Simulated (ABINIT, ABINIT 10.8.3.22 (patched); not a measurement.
# KMgF3 (Pm-3m): making up for missing bands

Can a closure trick stand in for empty bands in GW on KMgF3 (Pm-3m)?

Program: ABINIT 10.8.3.22 (patched build). Level of theory: PBE and many-body steps on it, plane waves. Results are calculated unless marked as measured.

## (1) The structure

It takes space group Pm-3m (No. 221, cubic). The conventional cell has a = 3.986 Å, b = 3.986 Å, c = 3.986 Å, α = 90.00°, β = 90.00°, γ = 90.00°. K has 12 F at 2.82 Å nearest. Nearest to Mg lie 6 F at 1.99 Å. F has 2 Mg at 1.99 Å and 4 K at 2.82 Å nearest. Farther neighbours and most contacts between anions are not listed.

The cell and positions come from the Crystallography Open Database and are kept as given unless a step says otherwise.

## (2) Empty states on the mesh, 2×2×2 mesh, 73 bands

This step: ABINIT 10.8.3.22 (patched build); DFT, PBE, plane waves, norm-conserving pseudopotentials.

The sums over transitions need many empty states on a uniform mesh; this step solves for them.

run.abi

```
acell 3*1.0 Angstrom
rprim 
  3.985900000000 0.000000000000 0.000000000000
  0.000000000000 3.985900000000 0.000000000000
  0.000000000000 0.000000000000 3.985900000000
ntypat 3
znucl 19 12 9
natom 5
typat 1 2 3 3 3
xred 
  0.500000000000 0.500000000000 0.500000000000
  0.000000000000 0.000000000000 0.000000000000
  0.500000000000 0.000000000000 0.000000000000
  0.000000000000 0.500000000000 0.000000000000
  0.000000000000 0.000000000000 0.500000000000
pp_dirpath "pseudos"
pseudos "K.upf, Mg.upf, F.upf"
ecut 38
ngkpt 2 2 2
nshiftk 1
shiftk 0 0 0
kptopt 1
chksymbreak 0
iscf -2
irdden 1
istwfk *1
nband 73
nbdbuf 6
tolwfr 1e-09
nstep 60
prtvol 0
indata_prefix "in"
outdata_prefix "out"
tmpdata_prefix "tmp"
```

The run is started by

```console
> abinit run.abi > log
```

Numbers of over 12 decimals in the logs are rounded to 6 here.

Output:

```text
.Version 10.8.3.22 of ABINIT. v10.8.2 released Aug 2026.

 Symmetries : space group Pm -3 m (#221); Bravais cP (primitive cubic)
[... echo of the input left out ...]
== DATASET  1 ==================================================================
-   mpi_nproc: 1, omp_nthreads: -1 (-1 if OMP is not activated)

--- !DatasetInfo
iteration_state: {dtset: 1, }
dimensions: {natom: 5, nkpt: 4, mband: 73, nsppol: 1, nspinor: 1, nspden: 1, mpw: 4801, }
cutoff_energies: {ecut:  38.0, pawecutdg:  -1.0, }
[...]
1.57789    1.57789    1.59241    1.59241    1.59241    1.61035    1.61035    1.61035
   1.67415    1.67415    1.73302    1.73302    1.73302    1.74657    1.74657    1.74657
   1.83974
 prteigrs : prtvol=0 or 1, do not print more k-points.

== END DATASET(S) ==============================================================
================================================================================

 -outvars: echo values of variables after computation  --------
            nband          73
             nkpt           4
          spgroup         221
 [... the other variables as echoed above ...]

 Calculation completed.
```

Elapsed: 33 s, on 1 MPI rank of Arm Neoverse V1, shared host; peak memory 0.09 GiB.

This step gave:

```yaml
gap: 7.354 eV
k_of_the_valence_top: 0.5, 0.5, 0.5
k_of_the_conduction_bottom: 0, 0, 0
least_direct_gap: 7.679 eV
k_points_computed: 4
lowest_point_of_the_top_converged_band_above_the_valence_top: 44.71 eV
```

On this mesh the gap is 7.354 eV.

The density comes from a self-consistent run that is not shown.

## (3) Screening, 2×2×2 mesh, 67 bands, screening to 122.5 eV

The RPA dielectric matrix is built and inverted for each q.

This step: RPA screening on PBE, plane waves, norm-conserving pseudopotentials.

Changes to run.abi since step 2:

```diff
@@ -23,10 +23,11 @@
 chksymbreak 0
-iscf -2
-irdden 1
 istwfk *1
-nband 73
-nbdbuf 6
-tolwfr 1e-09
-nstep 60
-prtvol 0
+occopt 1
+irdwfk 1
+optdriver 3
+nband 67
+ecuteps 4.5
+inclvkb 2
+awtr 1
+symchi 1
 indata_prefix "in"
```

The run is started by

```console
> abinit run.abi > log
```

Output:

```text
.Version 10.8.3.22 of ABINIT. v10.8.2 released Aug 2026.

 Symmetries : space group Pm -3 m (#221); Bravais cP (primitive cubic)
[... echo of the input left out ...]
== DATASET  1 ==================================================================
-   mpi_nproc: 1, omp_nthreads: -1 (-1 if OMP is not activated)

--- !DatasetInfo
iteration_state: {dtset: 1, }
dimensions: {natom: 5, nkpt: 4, mband: 67, nsppol: 1, nspinor: 1, nspden: 1, mpw: 4801, }
cutoff_energies: {ecut:  38.0, pawecutdg:  -1.0, }
electrons: {nelect:   4.00000000E+01, charge:   0.00000000E+00, occopt:   1.00000000E+00, tsmear:   1.00000000E-02, }

 SCREENING: Calculation of the susceptibility and dielectric matrices

 Based on a program developped by R.W. Godby, V. Olevano, G. Onida, and L. Reining.
 Incorporated in ABINIT by V. Olevano, G.-M. Rignanese, and M. Torrent.
.Using double precision arithmetic ; gwpc =  8

[... cell and pseudopotentials left out ...]
--------------------------------------------------------------------------------

 ==== K-mesh for the wavefunctions ====
 Number of points in the irreducible wedge :     4
[... list of points left out ...]
 Together with 48 symmetry operations and time-reversal symmetry
 yields     8 points in the full Brillouin Zone.

 ==== Q-mesh for the screening function ====
 Number of points in the irreducible wedge :     4
[... list of points left out ...]
 Together with 48 symmetry operations and time-reversal symmetry
 yields     8 points in the full Brillouin Zone.

 setmesh: FFT mesh size selected  =    27x   27x   27
          total number of points  =        19683

 vcoul_init : cutoff-mode = AUXILIARY_FUNCTION
 q-points for optical limit:   1
     1)      0.000010    0.000020    0.000030

- screening: taking advantage of time-reversal symmetry
- Maximum band index for partially occupied states nbvw = 20
- Remaining bands to be divided among processors   nbcw = 47
- Number of bands treated by each node ~47

 Number of electrons calculated from density =   40.0000; Expected =   40.0000
 average of density, n =  0.093602
 r_s =    1.3663
 omega_plasma =   29.5119 [eV]

 calculating chi0 at frequencies [eV] :
  1    0.000000E+00    0.000000E+00
  2    0.000000E+00    2.951194E+01

--------------------------------------------------------------------------------
  q-point number  1        q = ( 0.000000, 0.000000, 0.000000) [r.l.u.]
--------------------------------------------------------------------------------
[... chi0 elements left out ...]
 For q-point:  0.000010 0.000020 0.000030
  dielectric constant =   2.0219
  dielectric constant without local fields =   2.1606

  Average fulfillment of the sum rule on Im[epsilon] for q-point    1 :     33.88  [%]
[... wings left out ...]
  q-point number  2        q = ( 0.500000, 0.000000, 0.000000) [r.l.u.]
--------------------------------------------------------------------------------
[... chi0 elements left out ...]
  Average fulfillment of the sum rule on Im[epsilon] for q-point    2 :     41.64  [%]

 [... 2 further q-points ...]
```

The job ended after 17 s (1 MPI rank; peak memory 0.22 GiB).

Numbers from this step:

```yaml
eps_infinity_with_local_fields_on_this_mesh_along_the_program_s_q_direction: 2.022
the_same_without_local_fields: 2.161
plasma_frequency: 29.51 eV
plane_waves_in_the_screening_matrix: 179
```

Local fields lower ε∞ by 6 %. On a Γ-centred mesh this coarse the value itself is usually too large, while a short band sum pulls it down.

## (4) 67 bands

The self-energy is evaluated for the states that the input lists, and the levels follow from it, in one-shot runs by the linearised quasiparticle equation.

This step: G0W0 on PBE, plane waves, norm-conserving pseudopotentials.

Changes to run.abi since step 3:

```diff
@@ -26,8 +26,17 @@
 irdwfk 1
-optdriver 3
+optdriver 4
 nband 67
+gwcalctyp 0
+ecutsigx 38
+symsigma 1
+nkptgw 2
+kptgw 
+  0.5000000000 0.5000000000 0.5000000000
+  0.0000000000 0.0000000000 0.0000000000
+bdgw 
+  18 23
+  18 23
 ecuteps 4.5
-inclvkb 2
-awtr 1
-symchi 1
+irdscr 1
+ppmodel 1
 indata_prefix "in"
```

The run is started by

```console
> abinit run.abi > log
```

Output:

```text
.Version 10.8.3.22 of ABINIT. v10.8.2 released Aug 2026.

 Symmetries : space group Pm -3 m (#221); Bravais cP (primitive cubic)
[... echo of the input left out ...]
== DATASET  1 ==================================================================
-   mpi_nproc: 1, omp_nthreads: -1 (-1 if OMP is not activated)

--- !DatasetInfo
iteration_state: {dtset: 1, }
dimensions: {natom: 5, nkpt: 4, mband: 67, nsppol: 1, nspinor: 1, nspden: 1, mpw: 4801, }
cutoff_energies: {ecut:  38.0, pawecutdg:  -1.0, }
electrons: {nelect:   4.00000000E+01, charge:   0.00000000E+00, occopt:   1.00000000E+00, tsmear:   1.00000000E-02, }

 SIGMA: Calculation of the GW corrections

 Based on a program developped by R.W. Godby, V. Olevano, G. Onida, and L. Reining.
 Incorporated in ABINIT by V. Olevano, G.-M. Rignanese, and M. Torrent.
.Using double precision arithmetic ; gwpc =  8

[... cell and pseudopotentials left out ...]
--------------------------------------------------------------------------------

 ==== K-mesh for the wavefunctions ====
 Number of points in the irreducible wedge :     4
[... list of points left out ...]
 Together with 48 symmetry operations and time-reversal symmetry
 yields     8 points in the full Brillouin Zone.

 ==== Q-mesh for screening function ====
 Number of points in the irreducible wedge :     4
[... list of points left out ...]
 Together with 48 symmetry operations and time-reversal symmetry
 yields     8 points in the full Brillouin Zone.

 vcoul_init : cutoff-mode = AUXILIARY_FUNCTION
 q-points for optical limit:   1
     1)      0.000010    0.000020    0.000030
 setmesh: FFT mesh size selected  =    45x   45x   45
          total number of points  =        91125

 Number of electrons calculated from density =   40.0000; Expected =   40.0000
 average of density, n =  0.093602
 r_s =    1.3663
 omega_plasma =   29.5119 [eV]

 === KS Band Gaps ===
  >>>> For spin  1
   Minimum direct gap =   7.6793 [eV], located at k-point      :   0.0000  0.0000  0.0000
   Fundamental gap    =   7.3534 [eV], Top of valence bands at :   0.5000  0.5000  0.5000
                                       Bottom of conduction at :   0.0000  0.0000  0.0000
 SIGMA fundamental parameters:
 PLASMON POLE MODEL  1
 number of plane-waves for SigmaX                 4801
 number of plane-waves for SigmaC and W            179
 number of plane-waves for wavefunctions          4801
 number of bands                                    67
 number of independent spin polarizations            1
 number of spinorial components                      1
 number of k-points in IBZ                           4
 number of q-points in IBZ                           4
 number of symmetry operations                      48
 number of k-points in BZ                            8
 number of q-points in BZ                            8
 number of frequencies for dSigma/dE                 9
 frequency step for dSigma/dE [eV]                0.25
 number of omega for Sigma on real axis              0
 max omega for Sigma on real axis  [eV]           0.00
 zcut for avoiding poles [eV]                     0.10

 EPSILON^-1 parameters (SCR file):
 dimension of the eps^-1 matrix on file            179
 dimension of the eps^-1 matrix used               179
 number of plane-waves for wavefunctions          4801
 number of bands                                    67
 number of q-points in IBZ                           4
 number of frequencies                               2
 number of real frequencies                          1
 number of imag frequencies                          1

 matrix elements of self-energy operator (all in [eV])

 Perturbative Calculation

--- !SelfEnergy_ee
iteration_state: {dtset: 1, }
kpoint     : [   0.500,    0.500,    0.500, ]
spin       : 1
KS_gap     :   10.483
QP_gap     :   15.159
Delta_QP_KS:    4.676
data: !SigmaeeData |
     Band     E0 <VxcDFT>   SigX SigC(E0)      Z dSigC/dE  Sig(E)    E-E0       E
       18   0.825 -22.989 -30.354   5.008   0.830  -0.205 -24.945  -1.956  -1.131
       19   0.825 -22.989 -30.354   5.008   0.830  -0.205 -24.945  -1.956  -1.131
       20   0.825 -22.989 -30.354   5.008   0.830  -0.205 -24.945  -1.956  -1.131
       21  11.308 -11.314  -5.632  -2.655   0.898  -0.113  -8.595   2.720  14.028
       22  11.308 -11.314  -5.632  -2.655   0.898  -0.113  -8.595   2.720  14.028
       23  11.308 -11.314  -5.632  -2.655   0.898  -0.113  -8.595   2.720  14.028

--- !SelfEnergy_ee
iteration_state: {dtset: 1, }
kpoint     : [   0.000,    0.000,    0.000, ]
spin       : 1
KS_gap     :    7.679
QP_gap     :   11.457
Delta_QP_KS:    3.778
data: !SigmaeeData |
     Band     E0 <VxcDFT>   SigX SigC(E0)      Z dSigC/dE  Sig(E)    E-E0       E
[...]
21   8.179 -10.716  -6.020  -2.705   0.898  -0.113  -8.927   1.789   9.967
       22  10.942 -10.106  -4.678  -2.614   0.902  -0.109  -7.570   2.537  13.479
       23  10.942 -10.106  -4.678  -2.614   0.902  -0.109  -7.570   2.537  13.479

== END DATASET(S) ==============================================================
================================================================================

 -outvars: echo values of variables after computation  --------
           etotal      0.0000000000E+00
            nband          67
             nkpt           4
          spgroup         221
 [... the other variables as echoed above ...]

 Calculation completed.
```

Elapsed: 9.3 s, on 1 MPI rank; peak memory 0.25 GiB.

Numbers from this step:

```yaml
g0w0_gap_on_the_points_computed: 11.10 eV
starting_gap_on_the_mesh: 7.354 eV
k_of_the_valence_top: 0.5, 0.5, 0.5
k_of_the_conduction_bottom: 0, 0, 0
z_at_the_valence_top: 0.83
z_at_the_conduction_bottom: 0.898
least_direct_g0w0_gap_on_the_computed_points: 11.46 eV
```

The gap on the mesh goes from 7.35 eV to 11.10 eV, a correction of +3.74 eV.

## (5) Screening, 2×2×2 mesh, 28 bands, screening to 122.5 eV

This step: RPA screening on PBE, plane waves, norm-conserving pseudopotentials.

Changes to run.abi since step 4:

```diff
@@ -26,17 +26,8 @@
 irdwfk 1
-optdriver 4
-nband 67
-gwcalctyp 0
-ecutsigx 38
-symsigma 1
-nkptgw 2
-kptgw 
-  0.5000000000 0.5000000000 0.5000000000
-  0.0000000000 0.0000000000 0.0000000000
-bdgw 
-  18 23
-  18 23
+optdriver 3
+nband 28
 ecuteps 4.5
-irdscr 1
-ppmodel 1
+inclvkb 2
+awtr 1
+symchi 1
 indata_prefix "in"
```

The run is started by

```console
> abinit run.abi > log
```

Output:

```text
.Version 10.8.3.22 of ABINIT. v10.8.2 released Aug 2026.

 Symmetries : space group Pm -3 m (#221); Bravais cP (primitive cubic)
[... echo of the input left out ...]
== DATASET  1 ==================================================================
-   mpi_nproc: 1, omp_nthreads: -1 (-1 if OMP is not activated)

--- !DatasetInfo
iteration_state: {dtset: 1, }
dimensions: {natom: 5, nkpt: 4, mband: 28, nsppol: 1, nspinor: 1, nspden: 1, mpw: 4801, }
cutoff_energies: {ecut:  38.0, pawecutdg:  -1.0, }
electrons: {nelect:   4.00000000E+01, charge:   0.00000000E+00, occopt:   1.00000000E+00, tsmear:   1.00000000E-02, }

 SCREENING: Calculation of the susceptibility and dielectric matrices

 Based on a program developped by R.W. Godby, V. Olevano, G. Onida, and L. Reining.
 Incorporated in ABINIT by V. Olevano, G.-M. Rignanese, and M. Torrent.
.Using double precision arithmetic ; gwpc =  8

[... cell and pseudopotentials left out ...]
--------------------------------------------------------------------------------

 ==== K-mesh for the wavefunctions ====
 Number of points in the irreducible wedge :     4
[... list of points left out ...]
 Together with 48 symmetry operations and time-reversal symmetry
 yields     8 points in the full Brillouin Zone.

 ==== Q-mesh for the screening function ====
 Number of points in the irreducible wedge :     4
[... list of points left out ...]
 Together with 48 symmetry operations and time-reversal symmetry
 yields     8 points in the full Brillouin Zone.

 setmesh: FFT mesh size selected  =    27x   27x   27
          total number of points  =        19683

 vcoul_init : cutoff-mode = AUXILIARY_FUNCTION
 q-points for optical limit:   1
     1)      0.000010    0.000020    0.000030

- screening: taking advantage of time-reversal symmetry
- Maximum band index for partially occupied states nbvw = 20
- Remaining bands to be divided among processors   nbcw = 8
- Number of bands treated by each node ~8

 Number of electrons calculated from density =   40.0000; Expected =   40.0000
 average of density, n =  0.093602
 r_s =    1.3663
 omega_plasma =   29.5119 [eV]

 calculating chi0 at frequencies [eV] :
  1    0.000000E+00    0.000000E+00
  2    0.000000E+00    2.951194E+01

--------------------------------------------------------------------------------
  q-point number  1        q = ( 0.000000, 0.000000, 0.000000) [r.l.u.]
--------------------------------------------------------------------------------
[... chi0 elements left out ...]
 For q-point:  0.000010 0.000020 0.000030
  dielectric constant =   1.6903
  dielectric constant without local fields =   1.7734

  Average fulfillment of the sum rule on Im[epsilon] for q-point    1 :      8.04  [%]
[... wings left out ...]
  q-point number  2        q = ( 0.500000, 0.000000, 0.000000) [r.l.u.]
--------------------------------------------------------------------------------
[... chi0 elements left out ...]
  Average fulfillment of the sum rule on Im[epsilon] for q-point    2 :     13.28  [%]

 [... 2 further q-points ...]
```

Wall time 5.4 s (1 MPI rank); peak memory 0.21 GiB.

This step gave:

| Item | Value |
| --- | --- |
| ε∞ with local fields, on this mesh, along the program's q direction | 1.690 |
| the same without local fields | 1.773 |
| plasma frequency | 29.51 eV |
| plane waves in the screening matrix | 179 |

(Continued in part 2 of 2.)

[Paths, hosts, dates, memory and timing lines, banners, echoed tables and standing remarks are left out of the program output.]

[Logs are printed without paths, hosts, clocks, repeated set-up lines and the standing remarks that a program may print on its own settings, such as how far it seeks lower states.]

[Runs of the session that timed out or met a known fault of the program may be left out.]

[Hosts, paths, dates, database ids (printed as entryN), source tags and the programs' standing remarks are cut or masked in the printed files.]

[G0W0 gaps are taken among the corrected bands and points alone; a level outside them can change the order at an edge.]

[Where the unnamed code stands beside ABINIT at settings called matched, ABINIT's density can come from a denser mesh and the files from another edition; pairs whose starting gaps differed by over 0.03 eV were left out, so agreement reads better than it is.]
